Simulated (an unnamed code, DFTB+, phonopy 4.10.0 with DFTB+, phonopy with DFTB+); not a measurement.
# HfO2 (P4_2/mnm): cheap methods against DFT phonons, part 3 of 4

Wanted: phonons of HfO2 (P4_2/mnm) from tight binding beside DFT, with their cost.

unnamed code; DFT LDA, scalar-relativistic, plane waves, PAW (first level; the others are named where they enter).

So far, highest frequency (cm⁻¹): step 5 (linear response in the unnamed code) 807.

### Step 8. From forces to phonons, DFTB+ GFN1-xTB

Level of this step: GFN1-xTB tight binding, periodic (phonopy 4.10.0 with DFTB+).

Forces over shifts give the constants, symmetry fills in the rest, and the drift of the forces is removed so that the acoustic modes vanish at Γ. Only wavevectors that fit the supercell are exact.

Contents of phonons.py:

```python
import numpy as np
import phonopy

ph = phonopy.load('phonopy_disp.yaml', produce_fc=False, is_nac=False)
f = np.load('forces.npy')
ph.forces = f - f.mean(axis=1, keepdims=True)
ph.produce_force_constants()
ph.symmetrize_force_constants()
ph.run_mesh([2, 2, 4], is_gamma_center=True)
m = ph.get_mesh_dict()
for q, w, x in zip(m['qpoints'], m['weights'], m['frequencies']):
    print('q', np.round(q, 4), 'weight', w, 'THz', np.round(x, 3))
ph.run_mesh([15, 15, 15], is_gamma_center=True)
ph.run_thermal_properties(temperatures=[100, 300], cutoff_frequency=0.05)
for t, F, S, C in zip(*ph.thermal_properties.thermal_properties):
    print(f'T {t:.0f} K  F {F:.3f} kJ/mol  S {S:.3f} J/K/mol  Cv {C:.3f} J/K/mol')
```

Run with:

```
$ python phonons.py
```

What it wrote:

```text
<dir> DeprecationWarning: get_mesh_dict() is deprecated. Use the mesh property to access the Mesh result object; its qpoints, weights, frequencies, eigenvectors, and group_velocities attributes replace the dict keys.
  m = ph.get_mesh_dict()
q [0. 0. 0.] weight 1 THz [-10.629  -9.06   -7.771  -7.771  -5.921  -5.921  -5.648  -1.721  -0.
  -0.      0.      4.616   4.616   7.122   7.122   7.699   8.53   15.831]
q [-0.5  0.   0. ] weight 2 THz [-8.475 -8.475 -7.141 -7.141 -4.787 -4.787 -3.316 -3.316 -2.567 -2.567
  0.9    0.9    6.98   6.98   9.31   9.31  15.894 15.894]
q [-0.5 -0.5  0. ] weight 1 THz [-8.376 -8.376 -5.815 -5.815 -5.468 -5.468 -3.371 -3.371 -1.618 -1.618
  4.35   4.35   7.753  7.753  9.097  9.097 14.792 14.792]
q [0.   0.   0.25] weight 2 THz [-8.133 -6.443 -6.443 -5.538 -5.538 -5.188 -2.858 -2.858 -2.426 -1.606
  3.407  3.407  6.521  7.55   7.55   8.392 10.029 14.67 ]
q [-0.5   0.    0.25] weight 4 THz [-7.938 -7.938 -7.485 -7.485 -4.977 -4.977 -2.119 -2.119  2.427  2.427
  3.575  3.575  7.037  7.037  9.965  9.965 13.751 13.751]
q [-0.5  -0.5   0.25] weight 2 THz [-7.649 -7.649 -5.995 -5.995 -4.04  -4.04  -2.644 -2.644  2.657  2.657
  3.903  3.903  7.893  7.893  8.389  8.389 14.258 14.258]
q [ 0.   0.  -0.5] weight 1 THz [-7.517 -7.517 -5.468 -5.468 -4.313 -4.313 -3.702 -3.702  0.724  0.724
  3.186  3.186  7.482  7.482  7.921  7.921 12.263 12.263]
q [-0.5  0.  -0.5] weight 2 THz [-7.786 -7.786 -5.016 -5.016 -4.541 -4.541  0.787  0.787  3.14   3.14
  4.87   4.87   4.874  4.874 10.531 10.531 11.576 11.576]
q [-0.5 -0.5 -0.5] weight 1 THz [-8.971 -8.971 -6.087 -6.087 -4.621 -4.621  3.617  3.617  4.56   4.56
  5.559  5.559  8.164  8.164  8.31   8.31  13.549 13.549]
T 100 K  F 12.927 kJ/mol  S 28.030 J/K/mol  Cv 37.667 J/K/mol
T 300 K  F 0.689 kJ/mol  S 89.241 J/K/mol  Cv 70.104 J/K/mol
```

Worked out from the results:

* share of modes beyond 3i cm⁻¹ on the dense interpolated mesh: 0.4631
* lowest frequency on the path: -354.6 cm⁻¹
* highest optical zone-centre mode (no LO-TO term): 528.1 cm⁻¹
* lowest optical zone-centre mode: -354.6 cm⁻¹
* lowest mode on the q mesh (acoustic ones at the zone centre apart): -354.6 cm⁻¹

No LO-TO term; unit eigenvectors of the mass-weighted matrix. The modes at Γ (shares of kinetic energy by element, %) (negative means imaginary):

```
mode  frequency (cm⁻¹)  Hf %  O %
   1            -354.6    15   85
   2            -302.2     0  100
   3            -259.2    24   76
   4            -259.2    24   76
   5            -197.5     0  100
   6            -197.5     0  100
   7            -188.4    44   56
   8             -57.4    56   44
   9               0.0    85   15
  10               0.0    85   15
  11               0.0    85   15
  12             154.0    88   12
  13             154.0    88   12
  14             237.6     4   96
  15             237.6     4   96
  16             256.8     0  100
  17             284.5     0  100
  18             528.1     0  100
```

Displacements in mode 1 (-354.6 cm⁻¹), the largest set to 1:
```
Hf1  0.00  0.00 -0.18
Hf2  0.00  0.00 -0.18
O3   0.00  0.00  1.00
O4   0.00  0.00  1.00
O5   0.00  0.00  1.00
O6   0.00  0.00  1.00
```

Displacements in mode 16 (256.8 cm⁻¹), the largest set to 1:
```
Hf1  0.00  0.00  0.00
Hf2  0.00  0.00  0.00
O3  -1.00  1.00  0.00
O4   1.00  1.00  0.00
O5  -1.00 -1.00  0.00
O6   1.00 -1.00  0.00
```

Frequencies (cm⁻¹) at each irreducible wavevector; negative means imaginary. Frequencies by wavevector:

```
 q (fractions)  star  mode 1  mode 2  mode 3  mode 4  mode 16  mode 17  mode 18
         0 0 0     1  -354.6  -302.2  -259.2  -259.2    256.8    284.5    528.1
      -0.5 0 0     2  -282.7  -282.7  -238.2  -238.2    310.6    530.2    530.2
   -0.5 -0.5 0     1  -279.4  -279.4    -194    -194    303.4    493.4    493.4
      0 0 0.25     2  -271.3  -214.9  -214.9  -184.7    279.9    334.6    489.3
   -0.5 0 0.25     4  -264.8  -264.8  -249.7  -249.7    332.4    458.7    458.7
-0.5 -0.5 0.25     2  -255.2  -255.2    -200    -200    279.8    475.6    475.6
      0 0 -0.5     1  -250.7  -250.7  -182.4  -182.4    264.2      409      409
   -0.5 0 -0.5     2  -259.7  -259.7  -167.3  -167.3    351.3    386.1    386.1
-0.5 -0.5 -0.5     1  -299.2  -299.2    -203    -203    277.2    451.9    451.9
```

Phonopy, no LO-TO term. Phonon branches along the path, in cm⁻¹:

```
    point  branch 1  branch 2  branch 3  branch 4  branch 15  branch 16  branch 17  branch 18
        Γ      -355      -302      -259      -259        238        257        284        528
  halfway      -334      -276      -247      -232        252        311        398        553
        X      -283      -283      -238      -238        311        311        530        530
  halfway      -281      -281      -207      -207        298        298        513        513
        M      -279      -279      -194      -194        303        303        493        493
  halfway      -319      -250      -243      -200        261        322        440        548
        Γ      -355      -302      -259      -259        238        257        284        528
  halfway      -271      -215      -215      -185        252        280        334        489
        Z      -251      -251      -182      -182        264        264        409        409
  halfway      -238      -238      -211      -211        312        312        403        403
        R      -260      -260      -167      -167        351        351        386        386
  halfway      -283      -283      -178      -178        306        306        429        429
        A      -299      -299      -203      -203        277        277        452        452
  halfway      -278      -246      -202      -194        271        339        385        437
        Z      -251      -251      -182      -182        264        264        409        409
jump to X      -283      -283      -238      -238        311        311        530        530
  halfway      -265      -265      -250      -250        332        332        459        459
        R      -260      -260      -167      -167        351        351        386        386
jump to M      -279      -279      -194      -194        303        303        493        493
  halfway      -255      -255      -200      -200        280        280        476        476
        A      -299      -299      -203      -203        277        277        452        452
```

The phonon density of states has structure finer than the step of the table below, so its rows give means over 25 cm⁻¹, whole bins alone (the curve runs from -365 to 583 cm⁻¹). Peaks (cm⁻¹: height): Hf -78.5: 0.0166, 112.2: 0.0298, 249.2: 0.0110; O -263.3: 0.0489, -197.7: 0.0332, -156.0: 0.0366, 142.0: 0.0104, 255.2: 0.0312, 308.8: 0.026, 451.8: 0.0148.

Phonopy on the run's constants, 11x11x17 mesh, Gaussian sigma 6.8 cm-1. Table of phonon density of states by wavenumber; means over each step; values in 1/cm⁻¹/cell:

```
wavenumber (cm⁻¹)       Hf        O
             -350   5.8e-5   3.5e-4
             -325   2.5e-4  0.00176
             -300   5.4e-4  0.00704
             -275  0.00270   0.0351
             -250  0.00454   0.0390
             -225  0.00425   0.0259
             -200  0.00600   0.0306
             -175  0.00798   0.0280
             -150  0.00974   0.0322
             -125   0.0106   0.0175
             -100   0.0152  0.00973
              -75   0.0155  0.00686
              -50   0.0104  0.00385
              -25  0.00510  0.00198
                0  0.00129   6.0e-4
               25  0.00518  0.00161
               50   0.0109  0.00348
               75   0.0170  0.00589
              100   0.0272  0.00855
              125   0.0278  0.00955
              150   0.0171  0.00909
              175  0.00692  0.00476
              200  0.00321  0.00611
              225  0.00617   0.0153
              250   0.0102   0.0288
              275  0.00413   0.0225
              300  0.00352   0.0253
              325  0.00191   0.0189
              350   6.8e-4  0.00728
              375   5.6e-4  0.00492
              400   8.0e-4  0.00967
              425   5.7e-4   0.0112
              450   5.8e-4   0.0139
              475   5.1e-4   0.0120
              500   4.1e-4  0.00947
              525   3.5e-4  0.00715
              550   2.4e-4  0.00412
```

The thermal lines of the log leave the imaginary modes out and are not taken as results.

The top of the spectrum, reached at another wavevector, goes from 807 cm⁻¹ in the first level to 557 cm⁻¹ in the same cell, which was relaxed with LDA and not with GFN1-xTB. An imaginary mode of 355i cm⁻¹ appears.

### Step 9. The two compared: unnamed-code LDA and DFTB+ GFN1-xTB

Modes are matched by rank at each shared wavevector, so modes of unlike symmetry can be paired where their order differs.

Numbers from this step:

| Item | Value |
| --- | --- |
| root-mean-square difference | 313.4 cm⁻¹ |
| largest difference | 472.9 cm⁻¹ |

The 12 of 126 modes that differ most. Frequencies side by side:

```
q (reciprocal lattice)  mode  unnamed LDA (cm⁻¹)  DFTB+ GFN1-xTB (cm⁻¹)
                 0 0 0     4              93.54                 -354.6
                 0 0 0     5              114.7                 -302.2
                 0 0 0     6              203.2                 -259.2
                 0 0 0     7              203.2                 -259.2
                 0 0 0     8              221.1                 -197.5
                 0 0 0     9              221.1                 -197.5
                 0 0 0    10              284.5                 -188.4
                 0 0 0    11              383.5                 -57.41
              0 0 0.25    10                351                 -53.56
              0 0 -0.5     5              252.6                 -143.8
              0 -0.5 0     9              349.7                 -85.62
              0 -0.5 0    10              349.7                 -85.62
```

Differences on the mesh leave out the acoustic modes at Γ and count each listed wavevector once.

The largest difference on the solved modes is 472.9 cm⁻¹, 59 % of the first level's highest frequency, between 285 and 188i cm⁻¹ as paired by rank.

### Step 10. The level's own cell, DFTB+ GFN1-xTB

A level has its own equilibrium cell, which is sought here; levels that aren't relaxed below take the first one's cell. 

Contents of relax.py:

```python
import os
import numpy as np
from ase.io import read, write
from ase.units import Rydberg
from ase.calculators.dftb import Dftb
from ase.constraints import FixSymmetry
from ase.optimize import BFGS
from ase.filters import FrechetCellFilter

def calculator(label):
    return Dftb(label=label, directory=label, kpts={'size': (4, 4, 8), 'gamma': True}, Hamiltonian_='xTB', Hamiltonian_Method='GFN1-xTB', Hamiltonian_SCCTolerance=1e-8, Hamiltonian_MaxSCCIterations=200, Hamiltonian_Filling='Fermi { Temperature [K] = 300 }', Hamiltonian_Mixer='Broyden { MixingParameter = 0.1 }')

atoms = read('POSCAR')
atoms.set_constraint(FixSymmetry(atoms))
atoms.calc = calculator('relax')
opt = BFGS(FrechetCellFilter(atoms), trajectory='relax.traj')
if not opt.run(fmax=0.002, steps=60):
    raise RuntimeError('relaxation not converged')
print('cell', atoms.cell.cellpar().round(4), 'volume per atom', round(atoms.get_volume() / len(atoms), 4))
atoms.set_constraint()
if not os.environ.get('OMPI_COMM_WORLD_RANK', '0').strip('0'):
    write('POSCAR_relaxed', atoms, format='vasp', direct=True, parallel=False)
```

Contents of POSCAR:

```
Hf O 
 1.0000000000000000
     4.7888534223661301    0.0000000000000000    0.0000000000000000
     0.0000000000000000    4.7888534223661301    0.0000000000000000
     0.0000000000000000    0.0000000000000000    3.1857595226074245
 Hf  O  
   2   4
Direct
 -0.0000000000000000 -0.0000000000000000  0.0000000000000000
  0.4999999999999999  0.4999999999999999  0.5000000000000000
  0.1951099423695208  0.8048900576304790  0.5000000000000000
  0.3048900576304792  0.3048900576304792  0.0000000000000000
  0.6951099423695208  0.6951099423695208  0.0000000000000000
  0.8048900576304790  0.1951099423695208  0.5000000000000000
```

Run with:

```
$ OMP_NUM_THREADS=2 python relax.py
```

What it wrote:

```text
[clock times left out]
Step          Energy          fmax
BFGS:    0     -583.236815        2.797172
BFGS:    1     -583.361075        3.105983
BFGS:    2     -584.053855        2.839473
[...]
BFGS:   14     -584.828094        0.003624
BFGS:   15     -584.828095        0.000945
cell [ 4.8114  4.8114  3.5925 90.     90.     90.    ] volume per atom 13.8611
```

Step by step:

```
step  energy less that of the first step (eV)  largest force (eV/Å)  volume (Å³)
   1                                   0.0000                0.3085        73.06
   2                                  -0.1243                0.3321        73.58
   3                                  -0.8170                0.3793        76.41
   4                                  -1.2787                0.3774        79.52
   5                                  -1.5474                0.2820        82.88
   6                                  -1.5642                0.1632        84.16
   7                                  -1.5759                0.1609        83.67
   8                                  -1.5875                0.0916        83.20
   9                                  -1.5910                0.0161        83.10
  10                                  -1.5913                0.0027        83.15
  11                                  -1.5913                0.0031        83.17
  12                                  -1.5913                0.0028        83.17
  13                                  -1.5913                0.0017        83.18
  14                                  -1.5913                0.0005        83.18
  15                                  -1.5913                0.0003        83.17
  16                                  -1.5913                0.0003        83.17
```

```
     cell as run  before  after   change
           a (Å)   4.789  4.811   +0.5 %
           b (Å)   4.789  4.811   +0.5 %
           c (Å)   3.186  3.593  +12.8 %
volume (Å³/atom)   12.18  13.86  +13.8 %
```

The atoms that moved most (Å, as changes of fractional coordinates times the final cell):

```
atom      dx      dy     dz  length
  O4  -0.075  -0.075  0.000   0.106
  O3   0.075  -0.075  0.000   0.106
  O6  -0.075   0.075  0.000   0.106
  O5   0.075   0.075  0.000   0.106
```

The relaxed structure:

```xyz
6
Lattice="4.8114 0.0000 0.0000 0.0000 4.8114 0.0000 0.0000 0.0000 3.5925" Properties=species:S:1:pos:R:3 pbc="T T T"
Hf    0.0000    0.0000    0.0000
Hf    2.4057    2.4057    1.7963
O     1.0134    3.7981    1.7963
O     1.3923    1.3923    0.0000
O     3.4191    3.4191    0.0000
O     3.7981    1.0134    1.7963
```

Worked out from the results:

```yaml
volume_per_atom: 13.86 Å³
```

Its volume is 13.8 % above that of the first level.

### Step 11. Displaced cells, DFTB+ GFN1-xTB (own cell)

Contents of forces.py:

```python
import os
import numpy as np
from ase.io import read, write
from ase.units import Rydberg
from ase.calculators.dftb import Dftb
from glob import glob

def calculator(label):
    return Dftb(label=label, directory=label, kpts={'size': (2, 2, 2), 'gamma': True}, Hamiltonian_='xTB', Hamiltonian_Method='GFN1-xTB', Hamiltonian_SCCTolerance=1e-8, Hamiltonian_MaxSCCIterations=200, Hamiltonian_Filling='Fermi { Temperature [K] = 300 }', Hamiltonian_Mixer='Broyden { MixingParameter = 0.1 }')

forces = []
for name in sorted(glob('POSCAR-*')):
    atoms = read(name, format='vasp')
    atoms.calc = calculator(name.replace('POSCAR', 'disp'))
    forces.append(atoms.get_forces())
    print(name, 'energy', round(atoms.get_potential_energy(), 6), 'eV  largest force', round(float(abs(forces[-1]).max()), 5), 'eV/A', flush=True)
np.save('forces.npy', np.array(forces))
```

Contents of POSCAR:

```
Hf O 
 1.0000000000000000
     4.8114441999999995    0.0000000000000000    0.0000000000000000
     0.0000000000000000    4.8114441999999995    0.0000000000000000
     0.0000000000000000    0.0000000000000000    3.5925047999999999
 Hf  O  
   2   4
Direct
  0.0000000000000000  0.0000000000000000  0.0000000000000000
  0.5000000000000000  0.5000000000000000  0.5000000000000000
  0.2106184000000000  0.7893816000000000  0.5000000000000000
  0.2893816000000000  0.2893816000000000  0.0000000000000000
  0.7106184000000000  0.7106184000000000  0.0000000000000000
  0.7893816000000000  0.2106184000000000  0.5000000000000000
```

Contents of displace.py:

```python
import phonopy
from phonopy.interface.calculator import read_crystal_structure, write_supercells_with_displacements
cell, info = read_crystal_structure('POSCAR', interface_mode='vasp')
ph = phonopy.Phonopy(cell, supercell_matrix=[2, 2, 4], primitive_matrix='P')
ph.generate_displacements(distance=0.03)
write_supercells_with_displacements('vasp', ph.supercell, ph.supercells_with_displacements)
ph.save('phonopy_disp.yaml')
print(len(ph.supercells_with_displacements), 'displaced supercells of', len(ph.supercell), 'atoms')
```

Run with:

```
$ python displace.py
$ OMP_NUM_THREADS=2 python forces.py
```

What it wrote:

```text
POSCAR-001 energy -9357.241988 eV  largest force 0.47565 eV/A
POSCAR-002 energy -9357.245882 eV  largest force 0.18729 eV/A
POSCAR-003 energy -9357.245883 eV  largest force 0.18874 eV/A
```

The largest force components lie between 0.19 and 0.48 eV/Å.

[end of part 3 of 4]

[Host names and launcher messages were left out of these logs when they were recorded.]

[Logs are printed without paths, hosts, clocks, repeated set-up lines and the standing remarks that a program may print on its own settings, such as how far it seeks lower states.]

[Hosts, paths, dates, database ids (printed as entryN), source tags and the programs' standing remarks are cut or masked in the printed files.]
